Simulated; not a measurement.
**The self-interstitial Ga_i (6-fold void) in GaN (P6_3mc) at charge 0**

One charge state (0) of a self-interstitial in GaN (P6_3mc), run in a cell of 72 host atoms with 1 Ga put in.

Program: an electronic-structure code. Level of theory: plane-wave PAW DFT, r2SCAN and HSE06; relaxation and single points of a defect supercell. Results are calculated unless marked as measured.

Report form: the programs' logs are mostly left out.

### Step 1. Starting point

The cell holds 73 atoms: 37 Ga and 36 N. Cell: a = 9.549 Å, b = 9.549 Å, c = 10.367 Å, α = 90.0°, β = 90.0°, γ = 120.0°. It derives from GaN (space group P6_3mc). Nearest the centre at fractional (0.721, 0.776, 0.344): Ga73 at 0.00 Å, N43 at 1.87 Å, Ga41 at 1.87 Å, N67 at 1.87 Å, Ga65 at 1.87 Å, N68 at 1.87 Å, Ga66 at 1.87 Å, N35 at 2.91 Å.

Coordinates:

The host's dielectric constants go in as inputs: (5.84, 5.84, 6.02) for the electrons alone, (10.10, 10.10, 11.18) with the ions, computed on the host (DFPT, PBEsol).

The cell's shortest repeat is 9.5 Å.

The total moment is held at 1 μB.

### Step 2. Relaxing the atoms, r2SCAN

Each atom starts 0.05 Å or so off its site in a random direction: a symmetric start keeps its symmetry, and would miss off-centre moves and Jahn–Teller distortions. Forces are taken at one point at (¼, ¼, ¼). The electron count is odd, so at least one spin is unpaired; this run locks the moment at 1 μB.

File q0_M1.relax/input.yaml:

```yaml
crystal:
  lattice:
    - [3.18308641, 0.0, 0.0]
    - [-1.5915432, 2.75663369, 0.0]
    - [0.0, 0.0, 5.18358056]
  atoms:
    - { symbol: Ga, position: [0.666667, 0.333333, 0.499108] }
    - { symbol: Ga, position: [0.333333, 0.666667, 0.999108] }
    - { symbol: "N", position: [0.666667, 0.333333, 0.875892] }
    - { symbol: "N", position: [0.333333, 0.666667, 0.375892] }
  supercell: [3, 3, 2]
  defects:
    - { interstitial: { symbol: Ga, position: [0.72109, 0.775513, 0.34375] } }
basis:
  ecutwfc: 500
  xc_grid: 2
hamiltonian:
  xc: r2scan
kpoints:
  mp_grid: { grid: [1, 1, 1], shift: [0.25, 0.25, 0.25] }
magnetization:
  spin_polarized: true
  initial_magnetization: 1
  spin_locking: { lock_magnetization: hard }
scf:
  occupations: { method: fixed }
  max_iter: 60
output:
  forces: true
  charged_corrections:
    epsilon: [5.84, 5.84, 6.02]
    static_epsilon: [10.1, 10.1, 11.18]
    defect_position: [0.72109, 0.775513, 0.34375]
relax:
  f_tol: 0.02
  max_steps: 60
  random_displacement: { amplitude: 0.05, seed: 1895 }
checkpoint:
  write: "../q0_M1.relax.run"
  compress: false
  write_wavefunctions: true
  write_every: 100000
```

The run is started by

```console
> dft run input.yaml --threads 32 --pin off --max-ram 84787MiB --backend cuda --events-out ev --progress --plain --runs-dir out --max-vram 78GiB
```

Elapsed: 21 s, on 1 × NVIDIA GB200 with 32 threads of Arm Neoverse V2, shared host; peak memory 2.4 GiB.

Relaxation path:

| step | energy less that of the first step (eV) | largest force component (eV/Å) |
| --- | --- | --- |
| 1 | 0.0000 | 12.9434 |
| 2 | -7.3301 | 4.7661 |
| 3 | -9.9823 | 1.7301 |
| 4 | -10.4138 | 0.9552 |
| 5 | -10.6976 | 0.6608 |
| 6 | -10.9110 | 0.5706 |
| 7 | -11.0036 | 0.3737 |
| 8 | -11.2190 | 0.7544 |
| 9 | -11.4285 | 1.0284 |
| 10 | -11.5669 | 0.4553 |
| 11 | -11.6969 | 0.3049 |
| 12 | -11.7025 | 0.1698 |
| 13 | -11.7177 | 0.0664 |
| 14 | -11.7196 | 0.0235 |
| 15 | -11.7197 | 0.0075 |

The atoms that moved most (Å, from the sites as typed, ahead of the random displacement, the mean shift of all atoms taken out):

| atom | dx | dy | dz | length |
| --- | --- | --- | --- | --- |
| Ga73 | -0.003 | -1.590 | 0.247 | 1.609 |
| N35 | 0.005 | 0.113 | 0.847 | 0.854 |
| Ga33 | -0.013 | -0.112 | -0.570 | 0.581 |
| Ga58 | 0.215 | 0.079 | 0.275 | 0.358 |
| Ga34 | -0.216 | 0.061 | 0.274 | 0.354 |
| N36 | -0.116 | 0.027 | -0.235 | 0.263 |
| N60 | 0.108 | 0.016 | -0.225 | 0.250 |
| N64 | 0.112 | 0.071 | 0.201 | 0.241 |

The largest force component ends at 0.0075 eV/Å, within the tolerance of 0.02 eV/Å. The energy fell by 11.72 eV, counted from the randomly displaced start.

Neighbours of Ga73 at the end:

| atom | distance (Å) |
| --- | --- |
| N35 | 1.885 |
| Ga33 | 2.192 |
| N43 | 2.420 |
| Ga34 | 2.446 |
| Ga58 | 2.449 |
| N67 | 2.453 |
| Ga65 | 2.570 |
| Ga41 | 2.583 |

### Step 3. Levels and charges at this geometry

Defect states can disperse in a cell of this size, so the energy is taken again at a 2×2×2 shifted mesh, on the relaxed structure. This run also reports how far each state near the gap is spread, and the spin density at the nuclei.

The sampling is now a 2×2×2 shifted mesh.

File q0_M1.semi/input.yaml:

```yaml
crystal:
  checkpoint: "../q0_M1.relax.run"
  host: checkpoint
basis:
  ecutwfc: 500
  xc_grid: 2
hamiltonian:
  xc: r2scan
kpoints:
  mp_grid: { grid: [2, 2, 2], shift: [0.5, 0.5, 0.5] }
magnetization:
  spin_polarized: true
  initial_magnetization: 1
  spin_locking: { lock_magnetization: hard }
scf:
  occupations: { method: fixed }
  max_iter: 60
output:
  forces: true
  charged_corrections:
    epsilon: [5.84, 5.84, 6.02]
    static_epsilon: [10.1, 10.1, 11.18]
    defect_position: [0.72109, 0.775513, 0.34375]
  eigenvalues: true
  eigenstates: { localisation: true }
  efg: {}
checkpoint:
  read: "../q0_M1.relax.run"
  write: "../q0_M1.semi.run"
  compress: false
  write_wavefunctions: false
  write_every: 100000
```

It took 9.7 s on 1 × NVIDIA GB200 with 32 threads; peak memory 2.4 GiB.

Under r2SCAN at a 2×2×2 shifted mesh the largest force component on this structure is 0.06 eV/Å.

States next to the filling edge at the first k-point, on the run's own zero (eigenstates.tsv). The participation number counts the atoms that a state is spread over, of 73; bands count from 0.

| spin | band | energy (eV) | occupation | participation | largest share on | share |
| --- | --- | --- | --- | --- | --- | --- |
| down | 324 | 9.172 | 1.00 | 45.6 | N60 | 0.04 |
| down | 325 | 9.208 | 1.00 | 42.5 | N64 | 0.05 |
| down | 326 | 9.257 | 1.00 | 36.1 | N35 | 0.08 |
| down | 327 | 9.417 | 1.00 | 47.5 | N40 | 0.03 |
| down | 328 | 9.480 | 1.00 | 43.7 | N63 | 0.04 |
| down | 329 | 11.228 | 1.00 | 8.8 | Ga73 | 0.23 |
| down | 330 | 13.233 | 0.00 | 17.6 | Ga73 | 0.16 |
| down | 331 | 13.772 | 0.00 | 40.5 | Ga73 | 0.09 |
| down | 332 | 13.930 | 0.00 | 30.2 | Ga73 | 0.13 |
| down | 333 | 14.472 | 0.00 | 58.5 | Ga34 | 0.04 |
| down | 334 | 14.524 | 0.00 | 59.6 | Ga73 | 0.03 |
| up | 325 | 9.195 | 1.00 | 42.3 | N64 | 0.05 |
| up | 326 | 9.235 | 1.00 | 39.2 | N35 | 0.06 |
| up | 327 | 9.400 | 1.00 | 47.5 | N32 | 0.03 |
| up | 328 | 9.467 | 1.00 | 43.3 | N63 | 0.04 |
| up | 329 | 10.982 | 1.00 | 9.6 | Ga73 | 0.20 |
| up | 330 | 12.547 | 1.00 | 11.3 | Ga73 | 0.21 |
| up | 331 | 13.668 | 0.00 | 43.6 | Ga73 | 0.09 |
| up | 332 | 13.851 | 0.00 | 34.2 | Ga73 | 0.12 |
| up | 333 | 14.443 | 0.00 | 57.7 | Ga34 | 0.04 |
| up | 334 | 14.501 | 0.00 | 59.0 | N27 | 0.03 |
| up | 335 | 14.727 | 0.00 | 51.8 | Ga58 | 0.04 |

Under r2SCAN at the first k-point of a 2×2×2 shifted mesh, the highest filled state is spin up, spread over 11 of 73 atoms, and the lowest empty one, 0.69 eV above it, is spin down, spread over 18 of 73 atoms.

The largest moments in the atoms' spheres: N67 0.06, N28 0.05, N43 0.05, Ga73 0.04, Ga33 0.04, N68 0.03 μB.

Contact couplings A = (2/3) μ0 ge μB gN μN ρs / (2S h), for each element's most abundant magnetic isotope:

| atom | isotope | distance from the centre (Å) | contact spin density (e/Å³) | A (MHz) |
| --- | --- | --- | --- | --- |
| Ga33 | 69Ga | 3.24 | 6.14 | 979.0 |
| Ga73 | 69Ga | 1.61 | 2.96 | 471.2 |
| Ga18 | 69Ga | 3.75 | 1.61 | 256.8 |
| Ga42 | 69Ga | 3.73 | 1.58 | 251.7 |
| N67 | 14N | 1.94 | 1.38 | 65.9 |
| N43 | 14N | 1.91 | 1.25 | 59.7 |
| Ga26 | 69Ga | 4.83 | 0.326 | 52.0 |
| Ga30 | 69Ga | 5.94 | 0.180 | 28.7 |
| N28 | 14N | 5.05 | 0.553 | 26.5 |
| N68 | 14N | 1.92 | 0.529 | 25.3 |

### Step 4. Relaxing the atoms, HSE06

A change of functional changes the forces, most of all where a carrier localises, so the structure is relaxed again under HSE06.

The sampling is now one point at (¼, ¼, ¼).

File q0_M1.hrelax/input.yaml:

```yaml
crystal:
  checkpoint: "../q0_M1.relax.run"
  host: checkpoint
basis:
  ecutwfc: 420
  xc_grid: 2
hamiltonian:
  xc: hse06
kpoints:
  mp_grid: { grid: [1, 1, 1], shift: [0.25, 0.25, 0.25] }
magnetization:
  spin_polarized: true
  initial_magnetization: 1
  spin_locking: { lock_magnetization: hard }
scf:
  occupations: { method: fixed }
  max_iter: 60
output:
  forces: true
  charged_corrections:
    epsilon: [5.84, 5.84, 6.02]
    static_epsilon: [10.1, 10.1, 11.18]
    defect_position: [0.72109, 0.775513, 0.34375]
relax:
  f_tol: 0.03
  max_steps: 40
  escape_saddle: false
checkpoint:
  write: "../q0_M1.hrelax.run"
  compress: false
  write_wavefunctions: true
  write_every: 100000
```

The job ended after 32 s (1 × NVIDIA GB200 with 32 threads; peak memory 2.8 GiB; 2.3 min of CPU time).

Step by step:

| step | energy less that of the first step (eV) | largest force component (eV/Å) |
| --- | --- | --- |
| 1 | 0.0000 | 0.1641 |
| 2 | -0.0032 | 0.0500 |
| 3 | -0.0039 | 0.0257 |

The atoms that moved most (Å):

| atom | dx | dy | dz | length |
| --- | --- | --- | --- | --- |
| Ga33 | 0.000 | 0.002 | -0.012 | 0.012 |
| N43 | 0.001 | -0.009 | -0.003 | 0.009 |
| N67 | -0.001 | -0.008 | -0.003 | 0.009 |
| Ga41 | -0.003 | 0.005 | -0.005 | 0.008 |
| Ga34 | -0.002 | -0.004 | 0.007 | 0.008 |
| Ga73 | -0.002 | -0.006 | 0.002 | 0.007 |
| Ga58 | 0.001 | -0.003 | 0.006 | 0.007 |
| Ga65 | 0.003 | 0.004 | -0.005 | 0.007 |

The largest force component ends at 0.0257 eV/Å, within the tolerance of 0.03 eV/Å. The energy fell by 0.00 eV.

Neighbours of Ga73 at the end:

| atom | distance (Å) |
| --- | --- |
| N35 | 1.882 |
| Ga33 | 2.199 |
| N43 | 2.415 |
| Ga34 | 2.449 |
| N67 | 2.450 |
| Ga58 | 2.453 |
| Ga65 | 2.583 |
| Ga41 | 2.594 |

### Step 5. Single point

This run also reports how far each state near the gap is spread, and the spin density at the nuclei.

File q0_M1.hyb/input.yaml:

```yaml
crystal:
  checkpoint: "../q0_M1.hrelax.run"
  host: checkpoint
basis:
  ecutwfc: 420
  xc_grid: 2
hamiltonian:
  xc: hse06
kpoints:
  mp_grid: { grid: [1, 1, 1], shift: [0.25, 0.25, 0.25] }
magnetization:
  spin_polarized: true
  initial_magnetization: 1
  spin_locking: { lock_magnetization: hard }
scf:
  occupations: { method: fixed }
  max_iter: 60
output:
  forces: true
  charged_corrections:
    epsilon: [5.84, 5.84, 6.02]
    static_epsilon: [10.1, 10.1, 11.18]
    defect_position: [0.72109, 0.775513, 0.34375]
  eigenvalues: true
  eigenstates: { localisation: true }
  efg: {}
checkpoint:
  read: "../q0_M1.hrelax.run"
  write: "../q0_M1.hyb.run"
  compress: false
  write_wavefunctions: false
  write_every: 100000
```

The job ended after 17 s (1 × NVIDIA GB200 with 32 threads; peak memory 3.1 GiB; 3.1 min of CPU time).

Under HSE06 at one point at (¼, ¼, ¼), the highest filled state is spin up, spread over 11 of 73 atoms, and the lowest empty one, 1.15 eV above it, is spin down, spread over 17 of 73 atoms.

The largest moments in the atoms' spheres: N67 0.06, N28 0.05, N43 0.04, Ga73 0.04, N35 0.03, Ga33 0.03 μB.

Contact couplings A = (2/3) μ0 ge μB gN μN ρs / (2S h), for each element's most abundant magnetic isotope:

| atom | isotope | distance from the centre (Å) | contact spin density (e/Å³) | A (MHz) |
| --- | --- | --- | --- | --- |
| Ga33 | 69Ga | 3.25 | 4.86 | 774.4 |
| Ga73 | 69Ga | 1.61 | 3.55 | 565.4 |
| Ga18 | 69Ga | 3.75 | 1.92 | 306.7 |
| Ga42 | 69Ga | 3.72 | 1.41 | 225.5 |
| N67 | 14N | 1.94 | 1.50 | 71.8 |

### Step 6. Outcome

| Quantity | Value |
| --- | --- |
| charge | 0 |
| total moment | 1.00 μB, locked in the input |
| energy gained in the first finished relaxation of this state as set up | 11.72 eV, from the start as set up |
| largest displacement from the places given at the start (HSE06) | 1.63 Å, counted against the far atoms |
| neighbours of Ga73 (HSE06) | N 1.88, Ga 2.20, N 2.41, Ga 2.45, N 2.45, Ga 2.45 Å |
| highest filled state at the first k-point (r2SCAN, 2×2×2 shifted mesh) | spin up, spread over 11 of 73 atoms |
| lowest empty state at the first k-point (r2SCAN, 2×2×2 shifted mesh) | 0.69 eV above it, spin down, spread over 18 of 73 atoms |
| largest moment in an atom's sphere (r2SCAN, 2×2×2 shifted mesh) | 0.06 μB on N67, 1.9 Å from the centre |
| highest filled state at the first k-point (HSE06, one point at (¼, ¼, ¼)) | spin up, spread over 11 of 73 atoms |
| lowest empty state at the first k-point (HSE06, one point at (¼, ¼, ¼)) | 1.15 eV above it, spin down, spread over 17 of 73 atoms |
| largest moment in an atom's sphere (HSE06, one point at (¼, ¼, ¼)) | 0.06 μB on N67, 1.9 Å from the centre |
| largest contact hyperfine coupling (HSE06, one point at (¼, ¼, ¼)) | 774 MHz (69Ga, Ga33) |

What this shows: At charge 0 the cell relaxes by 11.72 eV from its start (a figure that depends in part on that start) in its first finished relaxation; after the last one (HSE06) atoms stand up to 1.63 Å from the places given at the start; at the first k-point (r2SCAN, 2×2×2 shifted mesh) the highest filled state is spread over 11 of 73 atoms and the lowest empty one lies 0.69 eV above it. The energy fell by 11.720 eV from the randomly displaced start; against the sites as typed, Ga73 ends farthest off, by 1.61 Å, once the mean shift is taken out. Ga73 ends 1.61 Å from where it was put, so the defect's name tells the start alone. Under r2SCAN at a 2×2×2 shifted mesh, the place-levels run that reads this state adds a band-filling term of -0.27 eV, which it does where it finds carriers beyond a band edge of the host. Under r2SCAN the spin or a carrier reads as spread out; as far as it is, those hyperfine couplings shrink as the cell grows and aren't those of a centre alone. Under HSE06, first to last step the energy falls by 0.004 eV; the largest move, 0.012 Å, is that of Ga33. Limits (HSE06 results): one k-point off the zone centre stands for the whole zone.

[Logs are printed without paths, hosts, clocks, repeated set-up lines and the standing remarks that a program may print on its own settings, such as how far it seeks lower states.]

[Hosts, paths, dates, database ids (printed as entryN), source tags and the programs' standing remarks are cut or masked in the printed files.]

[A defect's name tells the site on which it was built; relaxed atoms can leave that site.]

[For some hosts the program warned that the k-mesh of the response run may be too coarse for force constants and the static dielectric constant; such warnings are not shown here.]
